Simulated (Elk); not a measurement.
## CrSe2: orders under a distortion at fixed volume

Wanted: the trend of the moments of CrSe2 with a distortion at fixed volume.

Calculated with Elk 11.2.3 (patched build); PBE with U = 4.40 eV, J = 0.90 eV on Cr d; all-electron APW+lo, Dirac cores, scalar-relativistic bands.

## Step 1: The starting structure

Symmetry: P-3m1, No. 164, trigonal system. The conventional cell has a = 3.528 Å, b = 3.528 Å, c = 5.773 Å, α = 90.00°, β = 90.00°, γ = 120.00°. Nearest to Cr lie 6 Se at 2.49 Å. Nearest to Se lie 3 Cr at 2.49 Å. Farther neighbours and most contacts between anions are not listed.

The cell comes from a database of computed structures and need not be the stable phase.

## Step 2: Factor 0.92, start ferro +

The series opens at one end, with each start in turn. A Hubbard U of customary size acts on the open shell; it was not fitted to this crystal.

Lengths along c scale by the factor and those normal to it by its inverse root. Atoms keep their fractional places. The sphere radii are fixed at values that fit the tightest cell, so that all points share one basis rule.

Moments are seeded by fields in the spheres (the last three columns under atoms), set against the wanted direction and reduced each loop.

Input file elk.in:

```
! muffin-tin radii typed in the species files (bohr): Se 2.3148, Cr 2.3148
tasks
  0

xctype
  20

rgkmax
  7.0

nempty
  14

swidth
  0.005

reducebf
  0.6

epsengy
  1e-05

maxscl
  100

lmaxi
  2

spinpol
  .true.

sppath
  './'

avec
  6.95090943671 0.00000000000 0.00000000000
  -3.47545471836 6.01966415153 0.00000000000
  0.00000000000 0.00000000000 10.03668450634

atoms
  2
  'Cr.in'
  1
  0.0000000000 0.0000000000 0.0000000000   0.000000 0.000000 -0.225000
  'Se.in'
  2
  0.6666666700 0.3333333300 0.7528510100   0.000000 0.000000 0.000000
  0.3333333300 0.6666666700 0.2471489900   0.000000 0.000000 0.000000

ngridk
  6 6 6

dft+u
  1 1
  1 2 0.161697 0.033074
```

The run is started by

```bash
$ OMP_NUM_THREADS=2 elk
```

Numbers of over 12 decimals in the logs are rounded to 6 here.

The program printed:

```text
Warning(gndstate): core states of species 2 leak from the muffin-tin :   0.1017383097E-03
Warning(gndstate): forces or DFT+U at lmaxo under 8 : 6
  [figures from our tests cut]: type lmaxo 8 and lmaxapw 10

--- INFO.OUT ---
┌─────────────────────────┐
│ Elk code version 11.2.3 │
└─────────────────────────┘

All units are atomic (Hartree, Bohr, etc.)

┌─────────────────────────────────────────────────┐
│ Ground-state run starting from atomic densities │
└─────────────────────────────────────────────────┘

Lattice vectors :
   6.950909437       0.000000000       0.000000000
  -3.475454718       6.019664152       0.000000000
   0.000000000       0.000000000       10.03668451

Species : 1 (Cr)
 parameters loaded from : Cr.in
 name : chromium
 nuclear charge    :   -24.00000000
 electronic charge :    24.00000000
 atomic mass :    94783.09202
 muffin-tin radius :    2.314800000
 number of radial points in muffin-tin :    993
 inner part over the whole radius :   0.9963964498E-02
 number on inner part of muffin-tin    :    699
 approximate nuclear radius :   0.6987106690E-04
 number of mesh points to nuclear radius :    329
 atomic positions (lattice), magnetic fields (Cartesian) :
  1 :   0.00000000  0.00000000  0.00000000    0.00000000  0.00000000 -0.22500000

Species : 2 (Se)
 parameters loaded from : Se.in
 name : selenium
 nuclear charge    :   -34.00000000
 electronic charge :    34.00000000
 atomic mass :    143935.2749
 muffin-tin radius :    2.314800000
 number of radial points in muffin-tin :    993
 inner part over the whole radius :   0.9923603830E-02
 number on inner part of muffin-tin    :    702
 approximate nuclear radius :   0.7785908700E-04
 number of mesh points to nuclear radius :    343
 atomic positions (lattice), magnetic fields (Cartesian) :
  1 :  -0.33333333  0.33333333 -0.24714899    0.00000000  0.00000000  0.00000000
  2 :   0.33333333 -0.33333333  0.24714899    0.00000000  0.00000000  0.00000000

Total number of atoms per unit cell :    3
Total muffin-tin volume :    155.8656034
 ratio of muffin-tin to unit cell volume :   0.3711471418

Spin treatment :
 spin-polarised
 global magnetic field (Cartesian) :    0.000000000       0.000000000       0.000000000
 collinear magnetisation in z-direction

Number of Bravais lattice symmetries :   24
Number of crystal symmetries         :   12
Crystal has inversion symmetry
Real symmetric eigensolver will be used

k-point grid :      6     6     6
k-point offset :    0.000000000       0.000000000       0.000000000
k-point set is reduced with full crystal symmetry group
Total number of k-points :       34

Muffin-tin radius times maximum |G+k| :    7.000000000
 using average radius
Maximum |G+k| for APW functions       :    3.024019354
Maximum (1/2)|G+k|²                   :    4.572346526
Maximum |G| for potential and density :    12.00000000
Constant for pseudocharge density :    7
 order of it for each species :   14  14
 order of it for pair densities of each species (exact exchange by exxq0 0: 14) :   10  10
Radial integration step length :    1

G-vector grid sizes :     27    27    40
Number of G-vectors :    12225

Maximum angular momentum used for
 APW functions            :    8
 outer part of muffin-tin :    6
 inner part of muffin-tin :    2

Number of empty states         :     42
Total number of valence states :    132
Total number of core states    :     46

Third-order local-orbitals added for an l without core states : T
Total number of local-orbitals :     63

Exchange-correlation functional :     20     0     0
 Perdew-Burke-Ernzerhof, Phys. Rev. Lett. 77, 3865 (1996)
 gradient requirement :    1
 generalised gradient approximation (GGA)

DFT+U calculation
 fully localised limit (FLL)
 see Phys. Rev. B 52, R5467 (1995)
 species : 1 (Cr), l = 2, U =   0.16169700, J =   0.03307400

Smearing type :    3
 Fermi-Dirac
Smearing width :   0.5000000000E-02
Effective electronic temperature (K) :    1578.875124

Mixing type :    3
 Broyden mixing, J. Phys. A: Math. Gen. 17, L317 (1984)

Kohn-Sham potential initialised from atomic data

┌──────────────────────────────┐
│ Self-consistent loop started │
└──────────────────────────────┘

┌─────────────────┐
│ Loop number : 1 │
└─────────────────┘

Energies :
 Fermi                       :     0.145912
 sum of occupied eigenvalues :     -3435.3549839301
 electron kinetic            :      6033.3815170676
 core electron kinetic       :      5523.4225869245
 Coulomb                     :     -11720.739281658
 Coulomb potential           :     -9178.8221121378
 nuclear-nuclear             :     -756.87103794283
 electron-nuclear            :     -12765.228512003
 Hartree                     :      1801.3602682878
 Madelung                    :     -7131.3282255895
 xc potential                :     -289.83798561179
 xc effective B-field        :    -0.72493750922450E-01
 external B-field            :      0.000000
 exchange                    :     -219.76740551836
 correlation                 :     -4.418598
 DFT+U                       :     0.73149036579881E-01
 electron entropic           :    -0.60153447005116E-02
 total energy                :     -5911.4766345912
 (external B-field energy excluded from total)

Density of states at Fermi energy :    77.29215814
 (states/Hartree/unit cell)

Estimated indirect band gap :   0.5166108844E-03
 from k-point 34 to k-point 27
Estimated direct band gap   :   0.7265033914E-02
 at k-point 26

Charges :
 core                        :    46.00000000
 valence                     :    46.00000000
 interstitial                :    5.485590858
 muffin-tins (core leakage)
  species : 1 (Cr)
   atom 1                    :    21.20397048     ( -0.2213816259E-06)
  species : 2 (Se)
   atom 1                    :    32.65521933     (  0.1020525342E-03)
   atom 2                    :    32.65521933     (  0.1020525342E-03)
 total in muffin-tins        :    86.51440914
 total calculated charge     :    91.99913044
 total charge                :    92.00000000
 error                       :   0.8695627680E-03

Moments :
 interstitial                :   0.2547350423
 muffin-tins
  species : 1 (Cr)
   atom 1                    :    1.785436780
  species : 2 (Se)
   atom 1                    :  -0.3058272785E-01
   atom 2                    :  -0.3058272785E-01
 total in muffin-tins        :    1.724271324
 total moment                :    1.979006366

[... earlier loops left out ...]

┌──────────────────┐
│ Loop number : 32 │
└──────────────────┘

Energies :
 Fermi                       :     0.188987
 sum of occupied eigenvalues :     -3426.3033801002
 electron kinetic            :      6039.5577189832
 core electron kinetic       :      5522.7153430059
 Coulomb                     :     -11726.130207394
 Coulomb potential           :     -9173.3775904637
 nuclear-nuclear             :     -756.87103794283
 electron-nuclear            :     -12781.598085501
 Hartree                     :      1812.3389160503
 Madelung                    :     -7139.4414121618
 xc potential                :     -292.38760032090
 xc effective B-field        :    -0.95908402192281E-01
 external B-field            :      0.000000
 exchange                    :     -220.48745608551
 correlation                 :     -4.423632
 DFT+U                       :     0.191464
 electron entropic           :    -0.36652838927186E-02
 total energy                :     -5911.2957779949
 (external B-field energy excluded from total)

Density of states at Fermi energy :    43.71423730
 (states/Hartree/unit cell)

Estimated indirect band gap :   0.9571941453E-03
 from k-point 9 to k-point 13
Estimated direct band gap   :   0.6485227115E-02
 at k-point 19

Charges :
 core                        :    46.00000000
 valence                     :    46.00000000
 interstitial                :    5.005372816
 muffin-tins (core leakage)
  species : 1 (Cr)
   atom 1                    :    22.49032938     ( -0.2213843917E-06)
  species : 2 (Se)
   atom 1                    :    32.25214890     (  0.1017383097E-03)
   atom 2                    :    32.25214890     (  0.1017383097E-03)
 total in muffin-tins        :    86.99462718
 total calculated charge     :    91.99903356
 total charge                :    92.00000000
 error                       :   0.9664393456E-03

Moments :
 interstitial                :   0.4494307128E-01
 muffin-tins
  species : 1 (Cr)
   atom 1                    :   0.9987409915
  species : 2 (Se)
   atom 1                    :  -0.4207897762E-01
   atom 2                    :  -0.4207897762E-01
 total in muffin-tins        :   0.9145830362
 total moment                :   0.9595261075

┌──────────────────────────────┐
│ Self-consistent loop stopped │
└──────────────────────────────┘

Warning : core states of species 2 leak from the muffin-tin :   0.1017383097E-03

Warning : forces or DFT+U at lmaxo under 8 : 6

Wrote STATE.OUT
```

Run time: 4.7 min. Hardware: 2 threads of Arm Neoverse V2, shared host; peak memory 0.21 GiB.

Spin moment in the muffin-tin sphere by atom:

| atom | spin moment in the muffin-tin sphere (μB) |
| --- | --- |
| Cr1 | 0.999 |
| Se2 | -0.042 |
| Se3 | -0.042 |

Read from the output:

- density of states at the Fermi level: 1.606 states/eV/cell
- moment between the spheres: 0.04494 μB
- magnetization: 0.9595 μB
- final state: ferromagnetic

After 32 cycles the largest moment stands at 0.999 μB.

## Step 3: Factor 0.92, start no spin polarisation

Edit elk.in of step 2 so:

```diff
@@ -16,5 +16,2 @@
 
-reducebf
-  0.6
-
 epsengy
@@ -27,5 +24,2 @@
   2
-
-spinpol
-  .true.
 
@@ -43,3 +37,3 @@
   1
-  0.0000000000 0.0000000000 0.0000000000   0.000000 0.000000 -0.225000
+  0.0000000000 0.0000000000 0.0000000000   0.000000 0.000000 0.000000
   'Se.in'
```

The run is started by

```bash
$ OMP_NUM_THREADS=2 elk
```

The program printed:

```text
Warning(gndstate): core states of species 2 leak from the muffin-tin :   0.1014754260E-03
Warning(gndstate): forces or DFT+U at lmaxo under 8 : 6
  [figures from our tests cut]: type lmaxo 8 and lmaxapw 10

--- INFO.OUT ---
┌─────────────────────────┐
│ Elk code version 11.2.3 │
└─────────────────────────┘

All units are atomic (Hartree, Bohr, etc.)

┌─────────────────────────────────────────────────┐
│ Ground-state run starting from atomic densities │
└─────────────────────────────────────────────────┘

Lattice vectors :
[...]
species : 2 (Se)
   atom 1                    :    32.23233018     (  0.1014754260E-03)
   atom 2                    :    32.23233018     (  0.1014754260E-03)
 total in muffin-tins        :    86.93095089
 total calculated charge     :    91.99904254
 total charge                :    92.00000000
 error                       :   0.9574566542E-03

┌──────────────────────────────┐
│ Self-consistent loop stopped │
└──────────────────────────────┘

Warning : core states of species 2 leak from the muffin-tin :   0.1014754260E-03

Warning : forces or DFT+U at lmaxo under 8 : 6

Wrote STATE.OUT

[key lines of the parts left out:]
total energy                :     -5911.2253398553
```

Run time: 1.7 min. Hardware: 2 threads; peak memory 0.13 GiB; 3.3 min of CPU time.

Read from the output:

```
density of states at the Fermi level : 4.111 states/eV/cell
final state                          : non-magnetic (no spin polarisation)
```

It lies 1917 meV a seeded atom over the parallel start.

## Step 4: Factor 1.08, start ferro +

The other end of the series.

Input file elk.in:

```
! muffin-tin radii typed in the species files (bohr): Se 2.3148, Cr 2.3148
tasks
  0

xctype
  20

rgkmax
  7.0

nempty
  14

swidth
  0.005

reducebf
  0.6

epsengy
  1e-05

maxscl
  100

lmaxi
  2

spinpol
  .true.

sppath
  './'

avec
  6.41539891067 0.00000000000 0.00000000000
  -3.20769945534 5.55589843197 0.00000000000
  0.00000000000 0.00000000000 11.78219485526

atoms
  2
  'Cr.in'
  1
  0.0000000000 0.0000000000 0.0000000000   0.000000 0.000000 -0.225000
  'Se.in'
  2
  0.6666666700 0.3333333300 0.7528510100   0.000000 0.000000 0.000000
  0.3333333300 0.6666666700 0.2471489900   0.000000 0.000000 0.000000

ngridk
  6 6 6

dft+u
  1 1
  1 2 0.161697 0.033074
```

The run is started by

```bash
$ OMP_NUM_THREADS=2 elk
```

The program printed:

```text
Warning(gndstate): core states of species 2 leak from the muffin-tin :   0.1017937014E-03
Warning(gndstate): forces or DFT+U at lmaxo under 8 : 6
  [figures from our tests cut]: type lmaxo 8 and lmaxapw 10

--- INFO.OUT ---
┌─────────────────────────┐
│ Elk code version 11.2.3 │
└─────────────────────────┘

All units are atomic (Hartree, Bohr, etc.)

┌─────────────────────────────────────────────────┐
│ Ground-state run starting from atomic densities │
└─────────────────────────────────────────────────┘

Lattice vectors :
[...]
error                       :   0.8233819202E-03

Moments :
 interstitial                :   0.9883156405E-01
 muffin-tins
  species : 1 (Cr)
   atom 1                    :    2.828714047
  species : 2 (Se)
   atom 1                    :  -0.1795123175
   atom 2                    :  -0.1795123175
 total in muffin-tins        :    2.469689412
 total moment                :    2.568520976

┌──────────────────────────────┐
│ Self-consistent loop stopped │
└──────────────────────────────┘

Warning : core states of species 2 leak from the muffin-tin :   0.1017937014E-03

Warning : forces or DFT+U at lmaxo under 8 : 6

Wrote STATE.OUT

[key lines of the parts left out:]
total energy                :     -5911.3180268841
```

Wall time 4.5 min (2 threads); peak memory 0.22 GiB; 8.9 min of CPU time.

Numbers from this step:

```
density of states at the Fermi level : 1.152 states/eV/cell
moment between the spheres           : 0.09883 μB
magnetization                        : 2.569 μB
final state                          : ferromagnetic
largest moment                       : 2.829 μB
```

After 34 cycles the largest moment stands at 2.83 μB.

## Step 5: A faulty input

A slip in the input shows what the program catches and what it lets pass.

Input file elk.in:

```
tasks
  0

xctype
  20

rgkmax
  7.0

nempty
  14

swidth
  0.005

reducebf
  0.6

epsengy
  1e-05

maxscl
  60

lmaxi
  2

spinpol
  .true.

sppath
  './'

avec
  6.66707811846 0.00000000000 0.00000000000
  -3.33353905923 5.77385901953 0.00000000000
  0.00000000000 0.00000000000 10.90943968080

atoms
  2
  'Cr.in'
  1
  0.0000000000 0.0000000000 0.0000000000   0.000000 0.000000 -0.225000
  'Se.in'
  2
  0.6666666700 0.3333333300 0.7528510100   0.000000 0.000000 0.000000
  0.3333333300 0.6666666700 0.2471489900   0.000000 0.000000 0.000000

ngrid
  6 6 6

dft+u
  1 1
  1 2 0.161697 0.033074
```

The run is started by

```bash
$ OMP_NUM_THREADS=2 elk
```

The program printed:

```text
┌─────────────────────────────────┐
│ Elk code version 11.2.3 started │
└─────────────────────────────────┘

Error(readinput): invalid block name : ngrid
```

Elapsed: 0.01 s, on 2 threads; peak memory 0.05 GiB.

The program refused the input before any cycle.

The program's message: “Error(readinput): invalid block name : ngrid”

A key was misspelt on purpose.

The name must match the manual letter for letter.

## Step 6: The series

Table of largest sphere moment, ferro + by c at fixed volume:

| c at fixed volume (factor) | largest sphere moment, ferro + (μB) |
| --- | --- |
| 0.9200 | 0.999 |
| 0.9600 | 0.995 |
| 1.0000 | 2.85 |
| 1.0400 | 2.84 |
| 1.0800 | 2.83 |

Energy less that of the parallel start, no spin polarisation against c at fixed volume:

| c at fixed volume (factor) | energy less that of the parallel start, no spin polarisation (meV a seeded atom) |
| --- | --- |
| 0.9200 | 1917 |
| 0.9600 | 1792 |
| 1.0000 | 2295 |
| 1.0400 | 2183 |
| 1.0800 | 2095 |

## Step 7: Summary of results

* moment, parallel start: 0.995 to 2.85 μB
* states met from spin-polarised starts: ferromagnetic

**Reading.** The moment of the parallel start goes from 0.999 μB at 0.92 to 2.83 μB at 1.08. One step is far larger than the others: the runs change state there, which under a U can be a jump between orbital fillings that hangs on the start. With a GGA and lmaxo under 10 this build's totals carry angular errors that reach some ten meV an atom in oxides, so smaller differences are in doubt.

[Logs and program files are shortened in this print: banners, set-up blocks, solver, clock and traceback lines can be left out without a mark of their own.]

[Logs are printed without paths, hosts, clocks, repeated set-up lines and the standing remarks that a program may print on its own settings, such as how far it seeks lower states.]

[Hosts, paths, dates, database ids (printed as entryN), source tags and the programs' standing remarks are cut or masked in the printed files.]

[Where a cell is said to come from a database of computed structures, the database is the Materials Project.]
